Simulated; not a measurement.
# ZnO (P6_3mc):V_O, thermodynamic levels from a 32-atom cell

Aim: at which Fermi levels does V_O in ZnO (P6_3mc) change its charge? The model is a cell of 32 host atoms with 1 O taken out.

Method: place-levels on r2SCAN runs: charge-transition levels and formation energies with image-charge correction and potential alignment at the atomic sites; PAW set soft_1.

The experiments to compare with:

For ZnO, wurtzite (bulk crystal), “Band structure of ZnO from resonant x-ray emission spectroscopy” (2008, arxiv:0805.4641) quotes earlier work: band gap (fundamental direct gap at Gamma, experimental literature value) 3.4 eV [Rounded literature value quoted in passing for comparison with theory; sample, method and …].

## (1) The structure

The cell holds 31 atoms: 16 Zn and 15 O. Its edges and angles: a = 6.470 Å, b = 6.470 Å, c = 10.424 Å, α = 90.0°, β = 90.0°, γ = 120.0°. It derives from ZnO (space group P6_3mc). Nearest the centre at fractional (0.333, 0.667, 0.440): Zn6 at 1.97 Å, Zn29 at 1.97 Å, Zn13 at 1.97 Å, Zn9 at 1.98 Å, O4 at 3.21 Å, O27 at 3.21 Å, O11 at 3.21 Å, O8 at 3.21 Å.

Known beforehand: the electronic dielectric constant, (5.30, 5.30, 5.34), and the static one, (10.07, 10.07, 10.93), from a response run on this crystal (DFPT, PBEsol) at that run's own cell.

The cell's shortest repeat is 6.5 Å.

## (2) The runs of each charge state

Levels follow from differences of total energies between charge states, each relaxed by itself.

Each atom starts 0.05 Å or so off its site in a random direction: a symmetric start keeps its symmetry, and would miss off-centre moves and Jahn–Teller distortions. Forces are taken at one point at (¼, ¼, ¼). The cell holds 1 electron more than the neutral one, with a uniform background that keeps it neutral on the whole. The electron count is odd, so at least one spin is unpaired; this run locks the moment at 1 μB.

The sampling was tested on the host first: at the k-points planned (1x1x1 shifted 0.25 0.25 0.25) its energy lies -0.054 eV an atom from the dense-mesh value, a large miss, so this sampling is coarse for the host.

One state's input; the others differ in charge, spin, start and seed, and in occupations where the table says so.

Contents of qm1_M1.relax/input.yaml:

```yaml
crystal:
  lattice:
    - [6.46979099, 0.0, 0.0]
    - [-3.23489549, 5.60300335, 0.0]
    - [0.0, 0.0, 10.424417]
  atoms:
    - { symbol: Zn, position: [0.33333333, 0.16666667, 0.25020876] }
    - { symbol: Zn, position: [0.16666667, 0.33333333, 0.00020876] }
    - { symbol: O, position: [0.33333333, 0.16666667, 0.43994624] }
    - { symbol: O, position: [0.16666667, 0.33333333, 0.18994624] }
    - { symbol: Zn, position: [0.33333333, 0.16666667, 0.75020876] }
    - { symbol: Zn, position: [0.16666667, 0.33333333, 0.50020876] }
    - { symbol: O, position: [0.33333333, 0.16666667, 0.93994624] }
    - { symbol: O, position: [0.16666667, 0.33333333, 0.68994624] }
    - { symbol: Zn, position: [0.33333333, 0.66666667, 0.25020876] }
    - { symbol: Zn, position: [0.16666667, 0.83333333, 0.00020876] }
    - { symbol: O, position: [0.16666667, 0.83333333, 0.18994624] }
    - { symbol: Zn, position: [0.33333333, 0.66666667, 0.75020876] }
    - { symbol: Zn, position: [0.16666667, 0.83333333, 0.50020876] }
    - { symbol: O, position: [0.33333333, 0.66666667, 0.93994624] }
    - { symbol: O, position: [0.16666667, 0.83333333, 0.68994624] }
    - { symbol: Zn, position: [0.83333333, 0.16666667, 0.25020876] }
    - { symbol: Zn, position: [0.66666667, 0.33333333, 0.00020876] }
    - { symbol: O, position: [0.83333333, 0.16666667, 0.43994624] }
    - { symbol: O, position: [0.66666667, 0.33333333, 0.18994624] }
    - { symbol: Zn, position: [0.83333333, 0.16666667, 0.75020876] }
    - { symbol: Zn, position: [0.66666667, 0.33333333, 0.50020876] }
    - { symbol: O, position: [0.83333333, 0.16666667, 0.93994624] }
    - { symbol: O, position: [0.66666667, 0.33333333, 0.68994624] }
    - { symbol: Zn, position: [0.83333333, 0.66666667, 0.25020876] }
    - { symbol: Zn, position: [0.66666667, 0.83333333, 0.00020876] }
    - { symbol: O, position: [0.83333333, 0.66666667, 0.43994624] }
    - { symbol: O, position: [0.66666667, 0.83333333, 0.18994624] }
    - { symbol: Zn, position: [0.83333333, 0.66666667, 0.75020876] }
    - { symbol: Zn, position: [0.66666667, 0.83333333, 0.50020876] }
    - { symbol: O, position: [0.83333333, 0.66666667, 0.93994624] }
    - { symbol: O, position: [0.66666667, 0.83333333, 0.68994624] }
  host:
    repeats: [2, 2, 2]
    atoms:
      - { symbol: Zn, position: [0.66666667, 0.33333333, 0.50041752] }
      - { symbol: Zn, position: [0.33333333, 0.66666667, 0.00041752] }
      - { symbol: O, position: [0.66666667, 0.33333333, 0.87989248] }
      - { symbol: O, position: [0.33333333, 0.66666667, 0.37989248] }
total_charge: -1
basis:
  ecutwfc: 500
  xc_grid: 2
hamiltonian:
  xc: r2scan
  pseudopotentials: { kind: paw, paw: { folder: soft_1 } }
kpoints:
  mp_grid: { grid: [1, 1, 1], shift: [0.25, 0.25, 0.25] }
magnetization:
  spin_polarized: true
  initial_magnetization: 1
  spin_locking: { lock_magnetization: hard }
scf:
  occupations: { method: fixed }
  max_iter: 60
output:
  forces: true
  charged_corrections:
    epsilon: [5.3, 5.3, 5.34]
    static_epsilon: [10.07, 10.07, 10.93]
    defect_position: [0.333333, 0.666667, 0.439946]
relax:
  f_tol: 0.02
  max_steps: 80
  random_displacement: { amplitude: 0.05, seed: 7495 }
checkpoint:
  write: "../qm1_M1.relax.run"
  compress: false
  write_wavefunctions: true
  write_every: 100000
```

The run is started by

```console
$ dft run input.yaml --threads 4 --pin off --max-ram 7536MiB --backend cpu --events-out ev --progress --plain --runs-dir out
```

The relaxed structure is kept and the sampling changed to a 2×2×2 shifted mesh.

The run of this state that the levels use, under r2SCAN:

Contents of qm1_M1.point/input.yaml:

```yaml
crystal:
  checkpoint: "../qm1_M1.relax.run"
  host: checkpoint
total_charge: -1
basis:
  ecutwfc: 500
  xc_grid: 2
hamiltonian:
  xc: r2scan
  pseudopotentials: { kind: paw, paw: { folder: soft_1 } }
kpoints:
  mp_grid: { grid: [2, 2, 2], shift: [0.5, 0.5, 0.5] }
magnetization:
  spin_polarized: true
  initial_magnetization: 1
  spin_locking: { lock_magnetization: hard }
scf:
  occupations: { method: fermi_dirac, width: 0.01 }
  max_iter: 60
output:
  forces: true
  eigenvalues: true
  charged_corrections:
    epsilon: [5.3, 5.3, 5.34]
    static_epsilon: [10.07, 10.07, 10.93]
    defect_position: [0.333333, 0.666667, 0.439946]
  eigenstates: { localisation: true }
  populations: true
  efg: {}
checkpoint:
  read: "../qm1_M1.relax.run"
  write: "../qm1_M1.point.run"
  compress: false
  write_wavefunctions: false
  write_every: 100000
```

Relaxations under r2SCAN at one point at (¼, ¼, ¼); times on 4 threads of Arm Neoverse V1, shared host:

```
charge  moment (μB)  occupations    outcome  steps  largest displacement against the far atoms (Å)   time
    −1            1        fixed  converged      6                                            0.35   96 s
     0            0        fixed  converged      6                                            0.29   39 s
    +1            1        fixed  converged      8                                            0.12  2 min
    +2            0        fixed  converged      7                                            0.48   48 s
```

Single points under r2SCAN at a 2×2×2 shifted mesh; times on 4 threads of Arm Neoverse V1, shared host:

```
charge  moment (μB)  occupations    outcome  time
    −1            1  fermi-dirac  converged  89 s
     0            0  fermi-dirac  converged  34 s
    +1            1  fermi-dirac  converged  87 s
    +2            0  fermi-dirac  converged  39 s
```

Distances (Å) from the ideal centre to the nearest atoms after relaxation with r2SCAN:

```
charge  moment (μB)       1.       2.       3.       4.      5.      6.
    −1            1  Zn 1.64  Zn 1.73  Zn 1.74  Zn 1.77  O 3.10  O 3.14
     0            0  Zn 1.70  Zn 1.81  Zn 1.81  Zn 1.83  O 3.14  O 3.14
    +1            1  Zn 1.98  Zn 2.06  Zn 2.06  Zn 2.10  O 3.17  O 3.18
    +2            0  Zn 2.23  Zn 2.24  Zn 2.26  Zn 2.45  O 3.19  O 3.19
```

## (3) Levels against the band edges, r2SCAN

A charged cell interacts with its images and the background, and its potential has another zero than the host's. place-levels removes the first by a point-charge model, screened by the static dielectric constant since the ions have relaxed around the charge, and the second by comparing potentials at atoms far from the defect.

The host is a run of the defect-free crystal in the same cutoffs, grids and k-points, so that basis and sampling errors cancel in part in the differences. The host is run in a cell of 4 atoms on a matching mesh. Its band edges are searched through the zone by a band path, so the gap is smaller than, or equal to, that on the mesh. Chemical potentials are energies per atom of O (O2 molecule), run with the same functional and cutoff.

Contents of levels.point.yaml:

```yaml
host:
  run: host.point.run
states: [qm1_M1.point.run, q0.point.run, qp1_M1.point.run, qp2.point.run]
geometry_from:
  qm1_M1.point.run: qm1_M1.relax.run
  q0.point.run: q0.relax.run
  qp1_M1.point.run: qp1_M1.relax.run
  qp2.point.run: qp2.relax.run
  host.point.run: host.relax.run
chemical_potentials:
  O:
    energy: -565.989614
    dataset: <sha256 of the dataset>
epsilon: [5.3, 5.3, 5.34]
static_epsilon: [10.07, 10.07, 10.93]
vertical:
  - { from: qm1_M1.point.run, to: qm1_M1.point_neutral.run }
  - { from: qp1_M1.point.run, to: qp1_M1.point_neutral.run }
  - { from: qp2.point.run, to: qp2.point_neutral.run }
```

The run is started by

```console
$ dft place-levels levels.point.yaml -- --threads 4 --pin off --max-ram 7536MiB
```

Numbers of over 12 decimals in the logs are rounded to 6 here.

The program printed:

```text
[... repeated set-up lines and file paths are left out, and long positions are rounded to six places ...]
(+2/+1) 0.568 eV above the valence edge, 0.661 eV under the conduction edge; not on the lower envelope
(+1/0) 0.453 eV above the valence edge, 0.776 eV under the conduction edge; not on the lower envelope
(0/-1) 1.520 eV above the valence edge (+2.999 eV without the band-filling correction), in the conduction band
(+2/0) 0.511 eV above the valence edge, 0.718 eV under the conduction edge: charges between them are lowest nowhere
formation energy of charge +2: +3.178 eV with the Fermi level at the valence edge
formation energy of charge +1: +3.746 eV with the Fermi level at the valence edge
formation energy of charge 0: +4.199 eV with the Fermi level at the valence edge
formation energy of charge -1: +5.720 eV with the Fermi level at the valence edge
vertical -1 to 0: no energy, since no alignment is typed
  the change from vertical[0].from (qm1_M1.point.run) to vertical[0].to (qm1_M1.point_neutral.run): by its potential at epsilon [5.3, 5.3, 5.34] it stands at 0.311 0.731 0.420, with an rms radius of about 3.6 Å (1.8 2.0 2.3 Å across the planes of the cell's [...]
vertical +1 to 0: no energy, since no alignment is typed
  the change from vertical[1].from (qp1_M1.point.run) to vertical[1].to (qp1_M1.point_neutral.run): by its potential at epsilon [5.3, 5.3, 5.34] it stands at 0.299 0.699 0.450, with an rms radius of about 1.8 Å (1.0 1.0 1.1 Å across the planes of the cell's [...]
vertical +2 to 0: no energy, since no alignment is typed
  the change from vertical[2].from (qp2.point.run) to vertical[2].to (qp2.point_neutral.run): by its potential at epsilon [5.3, 5.3, 5.34] it stands at 0.301 0.699 0.477, with an rms radius of about 2.3 Å (1.2 1.2 1.6 Å across the planes of the cell's [...]
  edges by r2scan, gap 1.229 eV; the host is sampled to repeats of 12.94 Å
  the defect's cells are sampled to repeats of 12.94 Å, like sampling
  charge +2: -61763.6335 eV with its correction of +0.450 eV, at epsilon [10.07, 10.07, 10.93], aligned at sites: -0.2720 eV, mean over 21 atomic sites at or beyond 3.23 Å from the host's site at [0.3324, 0.6676, 0.4403] by the defect at [0.3333, 0.6667, [...]
  charge +1: -61756.1410 eV with its correction of +0.028 eV, at epsilon [10.07, 10.07, 10.93], aligned at sites: -0.2204 eV, mean over 21 atomic sites at or beyond 3.23 Å from the host's site at [0.3324, 0.6676, 0.4403] by the defect at [0.3333, 0.6667, [...]
  charge 0: +0.000 eV for its dipole among its images, +0.000 omitted
  charge -1: -61738.8403 eV with its correction of +0.320 eV, at epsilon [10.07, 10.07, 10.93], aligned at sites: -0.0715 eV, mean over 21 atomic sites at or beyond 3.23 Å from the host's site at [0.3324, 0.6676, 0.4403] by the defect at [0.3333, 0.6667, [...]
  of states[3] (qp2.point.run): it parts from the run at its places by a charge that spreads by about 1.2 Å along one vector (1 Å or more is wide), by its potential at epsilon [5.3, 5.3, 5.34], taken for that of held ions (one typed too small widens it), [...]
  of states[2] (qp1_M1.point.run): it parts from the run at its places by a charge that spreads by about 1 Å along one vector (1 Å or more is wide), by its potential at epsilon [5.3, 5.3, 5.34], taken for that of held ions (one typed too small widens it), [...]
  of states[1] (q0.point.run): its displacements don't fall off away from the defect: farther atoms stand 0.037 Å off the host's places. [...]
  of states[0] (qm1_M1.point.run): it parts from the run at its places by a charge that spreads by about 2 Å along one vector (1 Å or more is wide), by its potential at epsilon [5.3, 5.3, 5.34], taken for that of held ions (one typed too small widens it), [...]
  of vertical[0].from (qm1_M1.point.run): its displacements don't fall off away from the defect: farther atoms stand 0.046 Å off the host's places. [...]
  of vertical[0].to (qm1_M1.point_neutral.run): its displacements don't fall off away from the defect: farther atoms stand 0.046 Å off the host's places. [...]
  of vertical[1].from (qp1_M1.point.run): stability_check_not_made; [...]
  of vertical[2].from (qp2.point.run): its displacements don't fall off away from the defect: farther atoms stand 0.045 Å off the host's places. [...]
  of vertical[2].to (qp2.point_neutral.run): its displacements don't fall off away from the defect: farther atoms stand 0.045 Å off the host's places. [...]
```

Wall time 0.41 s (4 threads of Arm Neoverse V1, shared host).

Levels between the charges placed, in eV above the valence top:

```
        gap (eV)  (+2/+1)  (+1/0)  (0/−1)
r2SCAN      1.23     0.57    0.45    1.52
```

Corrections by state:

```
charge  moment (μB)  image terms and alignment (eV)  band filling (eV)                                  ε used  over the lowest of its charge, as the program ranks them, band filling apart (eV)
    +2          0.0                           0.450                  -  principal values (10.07, 10.07, 10.93)                                                                              0.000
    +1          1.0                           0.028                  -  principal values (10.07, 10.07, 10.93)                                                                              0.000
     0          0.0                           0.000                  -                                       -                                                                              0.000
    −1          1.0                           0.320             -1.478  principal values (10.07, 10.07, 10.93)                                                                              0.000
```

The charged structures listed were also run neutral, and place-levels reads from each pair, by the potential or the spins, how wide the charge is by which they differ; that can be the carrier of either run.

```
charge  rms radius (Å)  spread where it is widest against the cell (Å)  wide from (Å)  reading
    +2             2.3                                            1.16           0.97     wide
    +1             1.8                                            0.98           0.97     wide
    −1             3.6                                            2.04           0.97     wide
```

The neutral runs of these pairs need not share the spin of the lowest neutral state, and very wide values only mean spread over the cell.

From the program's caveats on the states, each cut to its opening words:

- charge +2: it parts from the run at its places by a charge that spreads by about 1.2 Å along one vector (1 Å or more is wide), by its potential at epsilon [5.3, 5.3, [...]
- charge +2: its alignment with the host at atomic sites is doubtful: the mean over the far sites moves by +0.1600 eV from their farther parts to their nearer, more than [...]
- charge +2: its displacements don't fall off away from the defect: farther atoms stand 0.045 Å off the host's places
- charge +1 (1 μB): it parts from the run at its places by a charge that spreads by about 1 Å along one vector (1 Å or more is wide), by its potential at epsilon [5.3, 5.3, 5.34], [...]
- charge +1 (1 μB): its alignment with the host at atomic sites is doubtful: the mean over the far sites moves by +0.0613 eV from their farther parts to their nearer, more than [...]
- charge +1 (1 μB), −1 (1 μB): flagged: stability check not made
- charge 0: its displacements don't fall off away from the defect: farther atoms stand 0.037 Å off the host's places
- charge −1 (1 μB): it parts from the run at its places by a charge that spreads by about 2 Å along one vector (1 Å or more is wide), by its potential at epsilon [5.3, 5.3, 5.34], [...]
- charge −1 (1 μB): a band-filling correction moves a carrier to the host's band edge, which changes its energy by -1.478 eV
- charge −1 (1 μB): its alignment with the host at atomic sites is doubtful: the mean over the far sites moves by -0.2790 eV from their farther parts to their nearer, more than [...]
- charge −1 (1 μB): the host's ions (past the first shell or, of a walk that freed a part, those that it held) aren't shown at rest: they stand up to 0.108 Å off their sites, 1.54 [...]
- charge −1 (1 μB): its displacements don't fall off away from the defect: farther atoms stand 0.046 Å off the host's places

The host's formation energy from the elements is -1.634 eV per atom; it sets how far the chemical potentials can move.

(Continued in part 2 of 2.)

[Logs are printed without paths, hosts, clocks, repeated set-up lines and the standing remarks that a program may print on its own settings, such as how far it seeks lower states.]

[Hosts, paths, dates, database ids (printed as entryN), source tags and the programs' standing remarks are cut or masked in the printed files.]

[Where a table of states has a column of steps, it counts the stored structures, which are thinned; the runs took as many ionic steps or more.]

[A defect's name tells the site on which it was built; relaxed atoms can leave that site.]

[For some hosts the program warned that the k-mesh of the response run may be too coarse for force constants and the static dielectric constant; such warnings are not shown here.]
